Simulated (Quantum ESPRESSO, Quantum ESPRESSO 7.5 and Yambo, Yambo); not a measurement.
# TlBr (Pm-3m): G0W0 with Yambo, start to end

Aim: the G0W0 gap of TlBr (Pm-3m) on PBE, step by step.

Method: PBE and many-body steps on it, plane waves, in Quantum ESPRESSO 7.5 and Yambo 5.3.0.

This is a report of a sequence of runs, with most program output left out.

## (1) Set-up

It takes space group Pm-3m (No. 221, cubic). Conventional cell: a = 3.980 Å, b = 3.980 Å, c = 3.980 Å, α = 90.00°, β = 90.00°, γ = 90.00°. Nearest to Tl lie 8 Br at 3.45 Å. Br has 8 Tl at 3.45 Å nearest. Farther neighbours and most contacts between anions are not listed.

The cell and positions come from the Crystallography Open Database and are kept as given unless a step says otherwise. Spin-orbit coupling is left out unless a step names it.

## (2) Ground state

This step: Quantum ESPRESSO 7.5; DFT, PBE, plane waves, norm-conserving pseudopotentials.

The ground-state density comes first.

pw.in

```
&control
  calculation = 'scf'
  prefix = 'x'
  outdir = 'o'
  pseudo_dir = 'pseudo'
/
&system
  ibrav = 0
  nat = 2
  ntyp = 2
  ecutwfc = 76.0
  nbnd = 24
  force_symmorphic = .true.
/
&electrons
  conv_thr = 1e-10
  electron_maxstep = 80
  mixing_beta = 0.5
/
ATOMIC_SPECIES
  Tl 204.38 Tl.upf
  Br 79.904 Br.upf
CELL_PARAMETERS angstrom
  3.9800000000 0.0000000000 0.0000000000
  0.0000000000 3.9800000000 0.0000000000
  0.0000000000 0.0000000000 3.9800000000
ATOMIC_POSITIONS crystal
  Tl 0.0000000000 0.0000000000 0.0000000000
  Br 0.5000000000 0.5000000000 0.5000000000
K_POINTS automatic
  6 6 6 0 0 0
```

Launch:

```console
$ OMP_NUM_THREADS=1 mpirun -n 8 pw.x -nk 8 -in pw.in > pw.out
```

It took 6.9 s on 8 MPI ranks of Arm Neoverse V1, shared host; peak memory 0.56 GiB; 54 s of CPU time.

This step gave:

| Quantity | Value |
| --- | --- |
| total energy | -8884.3762 eV |
| gap | 1.865 eV |
| k of the valence top | 0, 0, -0.5 |
| k of the conduction bottom | 0, 0, -0.5 |
| least direct gap | 1.865 eV |

The gap is direct, at (0.000, 0.000, -0.500).

## (3) Bands along the symmetry lines

Levels along a band path, at the cheap level, show where the edges lie and whether the meshes to come will hold them.

pw.in

```
&control
  calculation = 'bands'
  prefix = 'x'
  outdir = 'o'
  pseudo_dir = 'pseudo'
/
&system
  ibrav = 0
  nat = 2
  ntyp = 2
  ecutwfc = 76.0
  nbnd = 25
  force_symmorphic = .true.
/
&electrons
  conv_thr = 1e-9
  electron_maxstep = 80
  diago_full_acc = .true.
  diago_thr_init = 5e-6
/
ATOMIC_SPECIES
  Tl 204.38 Tl.upf
  Br 79.904 Br.upf
CELL_PARAMETERS angstrom
  3.9800000000 0.0000000000 0.0000000000
  0.0000000000 3.9800000000 0.0000000000
  0.0000000000 0.0000000000 3.9800000000
ATOMIC_POSITIONS crystal
  Tl 0.0000000000 0.0000000000 0.0000000000
  Br 0.5000000000 0.5000000000 0.5000000000
K_POINTS crystal
  50
  0.00000000 0.00000000 0.00000000 1
  0.00000000 0.06250000 0.00000000 1
  0.00000000 0.12500000 0.00000000 1
  0.00000000 0.18750000 0.00000000 1
  0.00000000 0.25000000 0.00000000 1
  0.00000000 0.31250000 0.00000000 1
  0.00000000 0.37500000 0.00000000 1
  0.00000000 0.43750000 0.00000000 1
  0.00000000 0.50000000 0.00000000 1
  0.06250000 0.50000000 0.00000000 1
  0.12500000 0.50000000 0.00000000 1
  0.18750000 0.50000000 0.00000000 1
  0.25000000 0.50000000 0.00000000 1
  0.31250000 0.50000000 0.00000000 1
  0.37500000 0.50000000 0.00000000 1
  0.43750000 0.50000000 0.00000000 1
  0.50000000 0.50000000 0.00000000 1
  0.43750000 0.43750000 0.00000000 1
  0.37500000 0.37500000 0.00000000 1
  0.31250000 0.31250000 0.00000000 1
  0.25000000 0.25000000 0.00000000 1
  0.18750000 0.18750000 0.00000000 1
  0.12500000 0.12500000 0.00000000 1
  0.06250000 0.06250000 0.00000000 1
  0.00000000 0.00000000 0.00000000 1
  0.06250000 0.06250000 0.06250000 1
  0.12500000 0.12500000 0.12500000 1
  0.18750000 0.18750000 0.18750000 1
  0.25000000 0.25000000 0.25000000 1
  0.31250000 0.31250000 0.31250000 1
  0.37500000 0.37500000 0.37500000 1
  0.43750000 0.43750000 0.43750000 1
  0.50000000 0.50000000 0.50000000 1
  0.43750000 0.50000000 0.43750000 1
  0.37500000 0.50000000 0.37500000 1
  0.31250000 0.50000000 0.31250000 1
  0.25000000 0.50000000 0.25000000 1
  0.18750000 0.50000000 0.18750000 1
  0.12500000 0.50000000 0.12500000 1
  0.06250000 0.50000000 0.06250000 1
  0.00000000 0.50000000 0.00000000 1
  0.50000000 0.50000000 0.50000000 1
  0.50000000 0.50000000 0.43750000 1
  0.50000000 0.50000000 0.37500000 1
  0.50000000 0.50000000 0.31250000 1
  0.50000000 0.50000000 0.25000000 1
  0.50000000 0.50000000 0.18750000 1
  0.50000000 0.50000000 0.12500000 1
  0.50000000 0.50000000 0.06250000 1
  0.50000000 0.50000000 0.00000000 1
```

Wall time 4.2 s (8 MPI ranks); peak memory 0.5 GiB.

Numbers from this step:

```
gap                        : 1.864 eV
k of the valence top       : 0, 0.5, 0
k of the conduction bottom : 0, 0.5, 0
least direct gap           : 1.864 eV
```

The gap is 1.864 eV, as in the run before at this level.

Electronic bands along the path, in eV, zero at the top of the highest filled band:

| point | band 16 | band 17 | band 18 | band 19 | band 20 | band 21 | band 22 | band 23 |
| --- | --- | --- | --- | --- | --- | --- | --- | --- |
| Γ | -4.65 | -1.30 | -1.30 | -1.30 | 7.02 | 7.02 | 7.23 | 7.23 |
| halfway | -5.10 | -1.06 | -1.06 | -0.92 | 4.08 | 6.49 | 6.49 | 7.40 |
| X | -5.53 | -0.80 | -0.80 | 0.00 | 1.86 | 5.77 | 5.77 | 8.02 |
| halfway | -5.00 | -2.09 | -1.12 | -0.76 | 3.40 | 5.12 | 6.40 | 8.68 |
| M | -3.75 | -2.92 | -2.92 | -0.72 | 4.87 | 4.87 | 7.39 | 7.70 |
| halfway | -4.98 | -2.18 | -0.92 | -0.37 | 3.63 | 5.45 | 6.50 | 8.65 |
| Γ | -4.65 | -1.30 | -1.30 | -1.30 | 7.02 | 7.02 | 7.23 | 7.23 |
| halfway | -4.73 | -1.84 | -1.84 | -0.57 | 4.46 | 4.46 | 4.92 | 9.99 |
| R | -2.75 | -1.92 | -1.92 | -1.92 | 2.15 | 2.15 | 2.15 | 12.81 |
| halfway | -4.47 | -2.06 | -1.43 | -1.39 | 3.49 | 3.65 | 5.83 | 9.77 |
| X | -5.53 | -0.80 | -0.80 | 0.00 | 1.86 | 5.77 | 5.77 | 8.02 |
| jump to R | -2.75 | -1.92 | -1.92 | -1.92 | 2.15 | 2.15 | 2.15 | 12.81 |
| halfway | -3.34 | -2.49 | -2.49 | -1.38 | 3.42 | 3.42 | 4.13 | 9.71 |
| M | -3.75 | -2.92 | -2.92 | -0.72 | 4.87 | 4.87 | 7.39 | 7.70 |

## (4) Empty states on the mesh, 4×4×4 mesh, 162 bands

The sums over transitions need many empty states on a uniform mesh; this step solves for them.

pw.in

```
&control
  calculation = 'nscf'
  prefix = 'x'
  outdir = 'o'
  pseudo_dir = 'pseudo'
/
&system
  ibrav = 0
  nat = 2
  ntyp = 2
  ecutwfc = 76.0
  nbnd = 162
  force_symmorphic = .true.
/
&electrons
  conv_thr = 1e-9
  electron_maxstep = 80
  diago_full_acc = .true.
  diago_thr_init = 5e-6
/
ATOMIC_SPECIES
  Tl 204.38 Tl.upf
  Br 79.904 Br.upf
CELL_PARAMETERS angstrom
  3.9800000000 0.0000000000 0.0000000000
  0.0000000000 3.9800000000 0.0000000000
  0.0000000000 0.0000000000 3.9800000000
ATOMIC_POSITIONS crystal
  Tl 0.0000000000 0.0000000000 0.0000000000
  Br 0.5000000000 0.5000000000 0.5000000000
K_POINTS automatic
  4 4 4 0 0 0
```

Launch:

```console
$ OMP_NUM_THREADS=1 mpirun -n 8 pw.x -nk 4 -in pw.in > pw.out
```

The job ended after 13 s (8 MPI ranks; peak memory 0.64 GiB).

Numbers from this step:

| Quantity | Value |
| --- | --- |
| gap | 1.864 eV |
| k of the valence top | 0, 0, -0.5 |
| k of the conduction bottom | 0, 0, -0.5 |
| least direct gap | 1.864 eV |
| k points computed | 10 |
| lowest point of the top converged band, above the valence top | 91.5119 eV |

On this mesh the gap is 1.864 eV.

## (5) Conversion and set-up

This step: Yambo 5.3.0; conversion and set-up on PBE, plane waves, norm-conserving pseudopotentials.

The states are converted to the many-body program's format and the q mesh is built.

Launch:

```console
$ (cd o/x.save; p2y > p2y.log; mv SAVE ../..); yambo > setup.log
```

## (6) Screening and self-energy, 4×4×4 mesh, 162 bands, screening to 197.3 eV

G0W0 replaces the xc potential by the self-energy, built once from these orbitals. Only a window of levels is corrected, while the sums run over the empty bands that the input names.

This step: G0W0 on PBE, plane waves, norm-conserving pseudopotentials.

gw1.in

```
HF_and_locXC
gw0
dyson
ppa
em1d
rim_cut
RandQpts= 1000000
RandGvec= 1 RL
EXXRLvcs= 76 Ry
VXCRLvcs= 304 Ry
Chimod= "HARTREE"
% BndsRnXp
 1 | 162 |
%
NGsBlkXp= 14.5 Ry
% LongDrXp
 1 | 1 | 1 |
%
% GbndRnge
 1 | 162 |
%
DysSolver= "n"
ExtendOut
PPAPntXp= 27.21138 eV
% QPkrange
 1 | 10 | 17 | 25 |
%
```

Launch:

```console
$ OMP_NUM_THREADS=1 mpirun -n 8 yambo -F gw1.in -J gw1 -C gw1 > gw1.log
```

Hardware: 8 MPI ranks.

Numbers from this step:

- G0W0 gap on the mesh: 3.454 eV
- starting gap on the mesh: 1.864 eV
- k of the valence top: 0, 0, -0.5
- k of the conduction bottom: 0, 0, -0.5
- least direct G0W0 gap on the computed points: 3.454 eV
- Z at the valence top: 0.8086
- Z at the conduction bottom: 0.8330

The gap on the mesh goes from 1.86 eV to 3.45 eV, a correction of +1.59 eV.

Limits: finite bands, cutoff and mesh; no spin-orbit coupling; coarse k mesh. v1 is the top filled band, c1 the lowest empty one. Levels before and after the correction, in eV, zero at the valence-band top of each column:

|  | conduction bottom | valence top |
| --- | --- | --- |
| Kohn-Sham | 1.86 | 0.00 |
| G0W0 | 3.45 | 0.00 |

|  | level | energy (eV) |
| --- | --- | --- |
| Kohn-Sham | (0 0 -0.5) v3-v2 | -0.801 |
| Kohn-Sham | (0 0 -0.5) v1 | 0.000 |
| Kohn-Sham | (0 0 -0.5) c1 | 1.864 |
| Kohn-Sham | (0 0 -0.5) c2-c3 | 5.773 |
| Kohn-Sham | (0 0 -0.5) c4 | 8.021 |
| G0W0 | (0 0 -0.5) v3-v2 | -1.141 |
| G0W0 | (0 0 -0.5) v1 | 0.000 |
| G0W0 | (0 0 -0.5) c1 | 3.454 |
| G0W0 | (0 0 -0.5) c2-c3 | 7.792 |
| G0W0 | (0 0 -0.5) c4 | 9.839 |

## (7) Where the time went

Times are wall times on the hardware named with each run, good to a factor of about two.

| step | time | memory (GiB) |
| --- | --- | --- |
| ground state | 6.9 s | 0.56 |
| bands along the symmetry lines | 4.2 s | 0.5 |
| empty states on the mesh | 13 s | 0.64 |

## (8) Summary of results

- PBE gap: 1.86 eV, direct
- G0W0 gap on the mesh: 3.45 eV
- GW settings: 4×4×4 mesh, 162 bands, screening to 197.3 eV, Godby-Needs plasmon pole
- known limits: not at the basis limit; no spin-orbit coupling; coarse k mesh

**Reading.** G0W0 moves the gap on the mesh from 1.86 eV to 3.45 eV (+1.59 eV), with Z of 0.81 and 0.83 at the edges. The dearest step here is «screening and self-energy». Bands and cutoff are finite, so the gap is not at the basis limit. The miss can reach some tenths of an eV and take either sign; the mesh is an error of its own. The 4×4×4 mesh is coarse for this cell, which bears on the long-range parts of exchange and screening. Where an edge is built on 6p states of lead, bismuth or thallium, scalar-relativistic gaps usually stand too wide, by a few tenths to over one eV. The many-body steps are scalar-relativistic: spin-orbit coupling is not in them.

[Paths, hosts, dates, memory and timing lines, banners, echoed tables and standing remarks are left out of the program output.]

[Logs are printed without paths, hosts, clocks, repeated set-up lines and the standing remarks that a program may print on its own settings, such as how far it seeks lower states.]

[Runs of the session that timed out or met a known fault of the program may be left out.]

[Hosts, paths, dates, database ids (printed as entryN), source tags and the programs' standing remarks are cut or masked in the printed files.]
